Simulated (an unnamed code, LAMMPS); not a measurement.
**Glassy 63GeO2-37SiO2 (mol %) (105 atoms): from LDA to hybrid functionals**

Wanted: a ladder of functionals for glassy 63GeO2-37SiO2 (mol %) (105 atoms) at one geometry.

Method: Kohn-Sham DFT, PBE, PAW (set soft_2), plane waves, in the unnamed code.

## Step 1: The structure

The cell holds 105 atoms: 22 Ge, 13 Si and 70 O. Its edges and angles: a = 11.996 Å, b = 11.996 Å, c = 11.996 Å, α = 90.0°, β = 90.0°, γ = 90.0°. 105 atoms (22 Ge, 13 Si, 70 O) placed at random at 3.15 g/cm³, melted at 4000 K for 10 ps at fixed volume with the Morse and Coulomb pair potential with partial charges (Pedone, Malavasi, Menziani, Cormack and Segre, J. Phys. Chem. B 110, 11780 (2006)). Quenched from 4000 K to 300 K at 25 K/ps and fixed volume, held 10 ps at zero pressure, then minimised at fixed cell.

What the set-up can't give: The quench rate of 25 K/ps is many orders above laboratory rates, so the cell is likely richer in defects and strain than a real sample. The network of bonds at the start is that of the classical potential that made the cell, and needn't be the one that DFT or experiment would give. Only the Γ point is sampled, in a cell whose shortest periodic width is 12 Å.

## Step 2: How the cell was made

A classical potential makes the cell, at a small fraction of what the same run would cost in DFT.

This step: classical MD, Morse and Coulomb pair potential with partial charges (Pedone, Malavasi, Menziani, Cormack and Segre, J. Phys. Chem. B 110, 11780 (2006)) (LAMMPS 22 Jul 2025 - Update 4).

The input, in.lmp:

```
# melt-quench of Ge22Si13O70
units metal
atom_style charge
boundary p p p
region box block 0 11.7546 0 11.7546 0 11.7546
create_box 3 box
mass 1 72.6300   # Ge
mass 2 28.0850   # Si
mass 3 15.9990   # O
create_atoms 1 random 22 20728 NULL overlap 1.5 maxtry 2000
create_atoms 2 random 13 20735 NULL overlap 1.5 maxtry 2000
create_atoms 3 random 70 20742 NULL overlap 1.5 maxtry 2000
pair_style hybrid/overlay pedone 5.5 coul/long 8.0
pair_coeff * * coul/long
pair_coeff 1 3 pedone 0.158118 2.294230 2.261313 5   # Ge-O
pair_coeff 2 3 pedone 0.340554 2.006700 2.100000 1   # Si-O
pair_coeff 3 3 pedone 0.042395 1.379316 3.618701 22   # O-O
set type 1 charge 2.4
set type 2 charge 2.4
set type 3 charge -1.2
kspace_style pppm 1.0e-4
neigh_modify delay 0 every 1 check yes
thermo_style custom step time temp pe press density
thermo_modify norm yes
timestep 0.002
thermo 100
min_style cg
minimize 1e-4 1e-4 200 2000
reset_timestep 0
velocity all create 4000 20729 mom yes dist gaussian
fix lim all nve/limit 0.05
fix lan all langevin 4000 4000 0.2 20730 zero yes
thermo 500
run 1000 post no
# [... 10 lines left out ...]
thermo 1666
fix md all npt temp 300 300 0.2 iso 0 0 2
run 5000 post no
unfix md
thermo 100
min_style cg
minimize 0 1e-3 2000 20000
write_dump all custom glass.dump id type xs ys zs modify sort id
```

Launch:

```
> lmp -in in.lmp -log none -nocite
```

Numbers of over 12 decimals in the logs are rounded to 6 here.

Log:

```text
LAMMPS (22 Jul 2025 - Update 4)
Created orthogonal box = (0 0 0) to (11.7546 11.7546 11.7546)
Created 22 atoms
Created 13 atoms
Created 70 atoms
PPPM initialization ...
  G vector (1/distance) = 0.37541142
  grid = 12 12 12
  estimated relative force accuracy = 8.8516595e-05
   Step          Time           Temp          PotEng         Press         Density
         0   0              0             -0.88644449     623542.3       3.1519856
        87   0.174          0             -16.743753     -15960.433      3.1519856
87 steps with 105 atoms
Minimization stats:
  Stopping criterion = energy tolerance
  Energy initial, next-to-last, final =
    -0.886444493611057  -16.7420938261015  -16.7437525505726
  Force two-norm initial, final = 346.27745 3.1953927
  Iterations, force evaluations = 87 108
   Step          Time           Temp          PotEng         Press         Density
[... 12 lines left out ...]
[... 1 line left out ...]
5000 steps with 105 atoms
   Step          Time           Temp          PotEng         Press         Density
[... 12 lines left out ...]
74000 steps with 105 atoms
   Step          Time           Temp          PotEng         Press         Density
[... 3 lines left out ...]
     84966   169.932        304.49801     -16.951759     -5118.869       2.9833194
     85000   170            318.94491     -16.951352     -12640.398      2.9651997
5000 steps with 105 atoms
   Step          Time           Temp          PotEng         Press         Density
     85000   170            318.94491     -16.95135      -12638.838      2.9651997
     85016   170.032        318.94491     -16.991729     -7072.8391      2.9651997
16 steps with 105 atoms
Minimization stats:
  Stopping criterion = linesearch alpha is zero
  Energy initial, next-to-last, final =
     -16.9513502523177  -16.9917290885108  -16.9917290885108
  Force two-norm initial, final = 15.128603 0.59701653
  Iterations, force evaluations = 16 65
```

## Step 3: Plane-wave single point

This run is the reference for what follows, at a cutoff of 420 eV.

The input, input.yaml:

```yaml
crystal:
  lattice:
    - [11.99641, 0.0, 0.0]
    - [0.0, 11.99641, 0.0]
    - [0.0, 0.0, 11.99641]
  atoms:
    - { symbol: Ge, position: [0.57326, 0.29811, 0.42284] }
    - { symbol: Ge, position: [0.06267, 0.61174, 0.24209] }
    - { symbol: Ge, position: [0.74047, 0.77635, 0.79156] }
    - { symbol: Ge, position: [0.71238, 0.14453, 0.22752] }
    - { symbol: Ge, position: [0.73215, 0.39928, 0.62158] }
    - { symbol: Ge, position: [0.14608, 0.79039, 0.60776] }
    - { symbol: Ge, position: [0.90854, 0.61739, 0.63314] }
    - { symbol: Ge, position: [0.0833, 0.84805, 0.87296] }
    - { symbol: Ge, position: [0.81769, 0.66452, 0.36094] }
    - { symbol: Ge, position: [0.24831, 0.20624, 0.73767] }
    - { symbol: Ge, position: [0.42731, 0.75818, 0.00238] }
    - { symbol: Ge, position: [0.6125, 0.39148, 0.86534] }
    - { symbol: Ge, position: [0.25224, 0.37248, 0.96006] }
    - { symbol: Ge, position: [0.8443, 0.41955, 0.02603] }
    - { symbol: Ge, position: [0.863, 0.1574, 0.60318] }
    - { symbol: Ge, position: [0.43938, 0.9371, 0.35042] }
    - { symbol: Ge, position: [0.06774, 0.58162, 0.96539] }
    - { symbol: Ge, position: [0.33142, 0.5888, 0.59536] }
    - { symbol: Ge, position: [0.0305, 0.21458, 0.03512] }
    - { symbol: Ge, position: [0.10571, 0.42798, 0.64047] }
    - { symbol: Ge, position: [0.58252, 0.14348, 0.97378] }
    - { symbol: Ge, position: [0.17748, 0.84088, 0.34724] }
    - { symbol: Si, position: [0.93938, 0.18588, 0.34747] }
    - { symbol: Si, position: [0.35376, 0.44517, 0.36444] }
    - { symbol: Si, position: [0.41365, 0.51801, 0.12768] }
    - { symbol: Si, position: [0.13183, 0.98734, 0.1157] }
    - { symbol: Si, position: [0.50643, 0.62722, 0.79542] }
    - { symbol: Si, position: [0.69138, 0.88015, 0.28718] }
    - { symbol: Si, position: [0.69539, 0.76838, 0.04689] }
    - { symbol: Si, position: [0.67631, 0.53978, 0.17707] }
    - { symbol: Si, position: [0.65378, 0.02985, 0.73082] }
    - { symbol: Si, position: [0.02876, 0.08253, 0.80096] }
    - { symbol: Si, position: [0.38233, 0.0078, 0.09822] }
    - { symbol: Si, position: [0.45388, 0.10204, 0.57675] }
    - { symbol: Si, position: [0.10772, 0.37803, 0.37416] }
    - { symbol: O, position: [0.16767, 0.48586, 0.92193] }
    - { symbol: O, position: [0.76581, 0.44702, 0.14423] }
    - { symbol: O, position: [0.7081, 0.59081, 0.29749] }
    - { symbol: O, position: [0.12665, 0.92259, 0.2353] }
    - { symbol: O, position: [0.03905, 0.26403, 0.34008] }
    - { symbol: O, position: [0.40061, 0.64266, 0.0818] }
    - { symbol: O, position: [0.83307, 0.29645, 0.61297] }
    - { symbol: O, position: [0.90458, 0.14396, 0.46344] }
    - { symbol: O, position: [0.62106, 0.69413, 0.78216] }
    - { symbol: O, position: [0.13954, 0.70723, 0.315] }
    - { symbol: O, position: [0.71372, 0.84245, 0.15758] }
    - { symbol: O, position: [0.46126, 0.36934, 0.37422] }
    - { symbol: O, position: [0.3727, 0.87908, 0.05313] }
    - { symbol: O, position: [0.92528, 0.3062, 0.0582] }
    - { symbol: O, position: [0.63814, 0.22989, 0.31481] }
    - { symbol: O, position: [0.03658, 0.70003, 0.60474] }
    - { symbol: O, position: [0.92564, 0.65002, 0.26518] }
    - { symbol: O, position: [0.86811, 0.62447, 0.48605] }
    - { symbol: O, position: [0.44457, 0.59409, 0.68204] }
    - { symbol: O, position: [0.07424, 0.4783, 0.29406] }
    - { symbol: O, position: [0.96618, 0.11549, 0.68986] }
    - { symbol: O, position: [0.55844, 0.27814, 0.93268] }
    - { symbol: O, position: [0.24104, 0.3698, 0.37216] }
    - { symbol: O, position: [0.43205, 0.01619, 0.47151] }
    - { symbol: O, position: [0.25461, 0.04397, 0.10589] }
    - { symbol: O, position: [0.26778, 0.71575, 0.58612] }
    - { symbol: O, position: [0.22926, 0.50153, 0.64652] }
    - { symbol: O, position: [0.66372, 0.38048, 0.4961] }
    - { symbol: O, position: [0.11812, 0.90803, 0.00588] }
    - { symbol: O, position: [0.64044, 0.3643, 0.72739] }
    - { symbol: O, position: [0.29308, 0.28837, 0.84924] }
    - { symbol: O, position: [0.84939, 0.72221, 0.72084] }
    - { symbol: O, position: [0.94036, 0.51632, 0.98237] }
    - { symbol: O, position: [0.77161, 0.80175, 0.35822] }
    - { symbol: O, position: [0.70876, 0.01246, 0.28641] }
    - { symbol: O, position: [0.0642, 0.70988, 0.90344] }
    - { symbol: O, position: [0.13697, 0.86812, 0.48358] }
    - { symbol: O, position: [0.15376, 0.28968, 0.02872] }
    - { symbol: O, position: [0.15169, 0.84137, 0.74314] }
    - { symbol: O, position: [0.53499, 0.04324, 0.66693] }
    - { symbol: O, position: [0.00228, 0.16456, 0.90306] }
    - { symbol: O, position: [0.14908, 0.29747, 0.68342] }
    - { symbol: O, position: [0.4332, 0.01113, 0.22426] }
    [... 21 atom lines left out ...]
    - { symbol: O, position: [0.04727, 0.09365, 0.11328] }
    - { symbol: O, position: [0.42172, 0.70498, 0.86927] }
    - { symbol: O, position: [0.7445, 0.09353, 0.65219] }
    - { symbol: O, position: [0.09915, 0.60895, 0.10489] }
    - { symbol: O, position: [0.35517, 0.42969, 0.04349] }
    - { symbol: O, position: [0.56689, 0.78877, 0.0148] }
kpoints:
  mp_grid: { grid: [1, 1, 1] }
hamiltonian:
  xc: pbe
scf:
  occupations: { method: fixed }
output:
  forces: true
  stress: true
  populations: true
  dos:
    method: { smearing: { sigma: 0.08 } }
    de: 0.1
    projected: { site_lists: { Ge: [Ge], O: [O], Si: [Si] } }
  eigenvalues: true
  write_density: true
  write_potential: true
  volumetric_format: npy
```

Launch:

```
> dft run input.yaml --threads 4 --pin off --max-ram 8192MiB --backend cpu --events-out ev --progress --plain --runs-dir out
```

Log:

```text
Engine: dft, x86_64-unknown-linux-gnu
Pseudopotentials: kind: paw
Pseudopotential: Ge, paw, valence charge 14, recommended cutoff 420 eV (normal), Ge.paw
Pseudopotential: Si, paw, valence charge 4, recommended cutoff 420 eV (normal), Si.paw
Pseudopotential: O, paw, valence charge 6, recommended cutoff 420 eV (normal), O.paw
[... 5 lines on functional and potentials left out ...]
Crystal: 105 atoms, lattice volume = 1726.450 Å³
Basis set: ecut = 420 eV, 33641 PW (Γ), exchange–correlation on 162×162×162 points (8 copies of the dense FFT grid, shifted against one another)
Bands: 495, of which v1, the nominal top of the filled ones, is band 390 counted from 1 (389 counted from 0)
Symmetry: 1 space group operations
Space group: P1 (ITA 1), of the structure as read, at distance tolerance 1.2e-4 Å
k-points: 1
[... 7 lines on functional and potentials left out ...]
Initial density: superposition of atomic densities (neutral atoms: chi_scale 0, normalization atom), corrected by the library's trained network
Initial wavefunctions: pseudopotential atomic-orbital guess
Functional: x = pbe(κ = 0.804, μ = 0.219515), c = pbe(β = 0.066725)
SCF iter   1: F=—  HF=-142498.626562 eV  |F-HF|=—  |Δ(HF+E_count)|=         —  Δρ=2.90e-3  dr2=2.33e-1  ethr=1.77e-3  ⟨swp⟩=5.0  Hψ=1830  notcnv=0  defer=103
preconditioner: auto → Resta (q_TF=auto, 2.390 Å⁻¹)  ε∞=2.6  [insulator: Δε(μ)=1.973 eV  Ē_g=19.861 eV  n_scr=388 (ndim 8)  ℏωp=25.0 eV  f_vac=0.302  ε∞_Penn≈2.6]
SCF iter   2: F=—  HF=-142498.591624 eV  |F-HF|=—  |Δ(HF+E_count)|=   3.49e-2  Δρ=1.52e-3  dr2=5.32e-2  ethr=2.99e-5  ⟨swp⟩=2.0  Hψ=716  notcnv=0  defer=103
SCF iter   3: F=—  HF=-142498.586019 eV  |F-HF|=—  |Δ(HF+E_count)|=   5.60e-3  Δρ=8.37e-4  dr2=1.52e-2  ethr=6.82e-6  ⟨swp⟩=3.0  Hψ=679  notcnv=0  defer=103
SCF iter   4: F=—  HF=-142498.583666 eV  |F-HF|=—  |Δ(HF+E_count)|=   2.35e-3  Δρ=2.42e-4  dr2=1.25e-3  ethr=1.95e-6  ⟨swp⟩=2.0  Hψ=677  notcnv=0  defer=103
SCF iter   5: F=—  HF=-142498.583844 eV  |F-HF|=—  |Δ(HF+E_count)|=   1.79e-4  Δρ=1.73e-4  dr2=4.61e-4  ethr=1.61e-7  ⟨swp⟩=2.0  Hψ=677  notcnv=0  defer=103
SCF iter   6: F=—  HF=-142498.583772 eV  |F-HF|=—  |Δ(HF+E_count)|=   7.23e-5  Δρ=3.77e-5  dr2=2.54e-5  ethr=5.91e-8  ⟨swp⟩=2.0  Hψ=645  notcnv=0  defer=100
SCF iter   7: F=—  HF=-142498.587320 eV  |F-HF|=—  |Δ(HF+E_count)|=   3.55e-3  Δρ=2.13e-5  dr2=6.82e-6  ethr=3.26e-9  ⟨swp⟩=2.0  Hψ=885  notcnv=0  defer=100
SCF iter   8: F=—  HF=-142498.587321 eV  |F-HF|=—  |Δ(HF+E_count)|=   6.89e-7  Δρ=6.75e-6  dr2=7.33e-7  ethr=8.75e-10  ⟨swp⟩=2.0  Hψ=781  notcnv=0  defer=100
SCF iter   9: F=—  HF=-142498.587321 eV  |F-HF|=—  |Δ(HF+E_count)|=   1.48e-7  Δρ=2.57e-6  dr2=1.10e-7  ethr=9.40e-11  ⟨swp⟩=2.0  Hψ=781  notcnv=0  defer=100
SCF iter  10: F=-142498.587321 eV  HF=-142498.587321 eV  |F-HF|=5.79e-9  |Δ(HF+E_count)|=   2.75e-8  Δρ=1.24e-6  dr2=2.52e-8  ethr=1.28e-11  ⟨swp⟩=22.0  Hψ=4091  notcnv=0
SCF 1 converged in 10 iterations: F = -142498.587321 eV  dr2 = 2.52e-8
  greatest PAW one-centre occupation: 0.999 electrons in one spin orbital (limit 2), on the Ge atom at site 6 (counted from 0), in its partial waves of l = 2
WARN: The input density's exchange-correlation potential varies sharply where the density is thin. Do not read a vacuum level from v_tot or v_xc, or from such a field of the output density. On a cell that repeats whose density bears no net charge and no dipole along the vacuum's axis use v_es (v_loc + v_h of the components); [...]
SCF converged after 10 iterations
Free energy (F): -142498.587321 eV
Harris-Foulkes:  -142498.587321 eV  (|F-HF|=5.79e-9)
Internal energy: -142498.587321 eV  (E = F + TS)
E sigma→0 (E₀):  -142498.587321 eV
Fermi energy:    2.517516 eV
--- Per-component energies (eV) ---
  E_band       = -7698.073035
  E_kinetic    = 15424.366995
  E_local      = -118571.676960  (includes V_loc(G=0)·N_el)
  E_nonlocal   = 13083.939336
  E_hartree    = 50348.039069
  E_xc         = -7509.124615
  E_vxc        = -8580.545877  (∫ρ·V_xc dr)
  E_paw        = -62392.979462  (= ΣΔE_a)
  E_vpaw       = -9750.425468  (= ΣTr[D̂ρ^β])
  E_aug_tail   = 0.186140  (compensation charges beyond the density's cutoff)
  E_ewald      = -32881.337823
  E_smearing   = -0.000000  (= −TS)
  E_closure    = -0.000000  (closes the sum)
  Σ components = -142498.587321   (vs F -142498.587321, Δ=0.00e0)
--- Forces (eV/Å), atoms counted from 1 ---
  atom   1  Ge    -0.25249826    -0.50287635     1.16107667
  atom   2  Ge    -1.11023709     0.27721651     0.10445778
  atom   3  Ge    -1.40926338    -0.68717462     0.67549337
  atom   4  Ge    -1.72973543    -1.14295338     0.35614255
  atom   5  Ge    -0.09129466    -0.23961665     0.44187118
  atom   6  Ge    -0.82079021    -1.57483544     0.05729628
  atom   7  Ge     0.40096110    -0.31606355    -1.10626745
  atom   8  Ge     0.52785355     0.75884172     0.17124478
  atom   9  Ge     0.35406414    -0.44950667    -0.43174179
  atom  10  Ge    -0.97464437     0.60535877     0.08659730
  atom  11  Ge     1.89270222    -0.20941542     0.18098480
  atom  12  Ge     1.15672502     0.74734496    -0.59372815
  atom  13  Ge    -1.42367268     0.08702919    -0.00411991
  atom  14  Ge    -0.32469375     0.73716076    -0.31448052
[...]
atom 104  O      0.72623313    -0.72559423    -0.11642055
  atom 105  O      0.29207639     0.84369602    -0.29315909
  max |Σ_I F_I| component: 8.08e-5 eV/Å
--- Stress (GPa, compression-positive) ---
        4.940753       0.144936       0.270466
        0.144936       4.599631      -1.005036
        0.270467      -1.005036       3.179080
  P = ⅓ Tr σ = 4.2398 GPa (42.398 kbar)
--- Band table (eV) ---
  k-point 0: bands = ["-23.0988", "-23.0378", "-23.0051", "-22.7693", [... 479 levels ...], "11.9536", "11.9616", "12.0082", "12.0297", "12.0529", "12.1342", "12.1650", "12.1921", "12.2257", "12.2438", "12.3063", "12.3625"]
--- Löwdin populations: 105 sites ---
  site symbol       q [e]
     0     Ge     12.3096
     1     Ge     12.3223
     2     Ge     12.3051
[...]
104      O      6.8269
  spilling = 0.007435 (of n_electrons = 780.000000)
```

Elapsed: 45 s, on 4 threads of Intel Xeon Platinum 8259CL at 2.50GHz (Skylake/Cascade Lake), shared host; peak memory 2.5 GiB.

In the SCF lines HF is the Harris–Foulkes energy and dr2 the Hartree energy of the density residual, in eV; the loop may stop once dr2 is under the threshold and the program's other checks hold. Hψ counts applications of the Hamiltonian.

The program notes that the exchange-correlation potential is rough where the density is thin.

The run gave:

```yaml
free_energy: -142498.5873 eV
free_energy_per_atom: -1357.1294 eV/atom
scf_cycles: 10
pressure: 4.24 GPa
r_m_s_force_component: 0.8129 eV/Å
longest_force: 2.543 eV/Å
fermi_energy: 2.518 eV
spacing_of_highest_filled_and_lowest_empty_level: 1.695 eV
spilling_of_the_projection: 0.007435
```

The r.m.s. force component of 0.81 eV/Å and the pressure of 4.2 GPa set the scale for the differences below.

(Part 1 of 3 ends here.)

[Logs are printed without paths, hosts, clocks, repeated set-up lines and the standing remarks that a program may print on its own settings, such as how far it seeks lower states.]

[Hosts, paths, dates, database ids (printed as entryN), source tags and the programs' standing remarks are cut or masked in the printed files.]
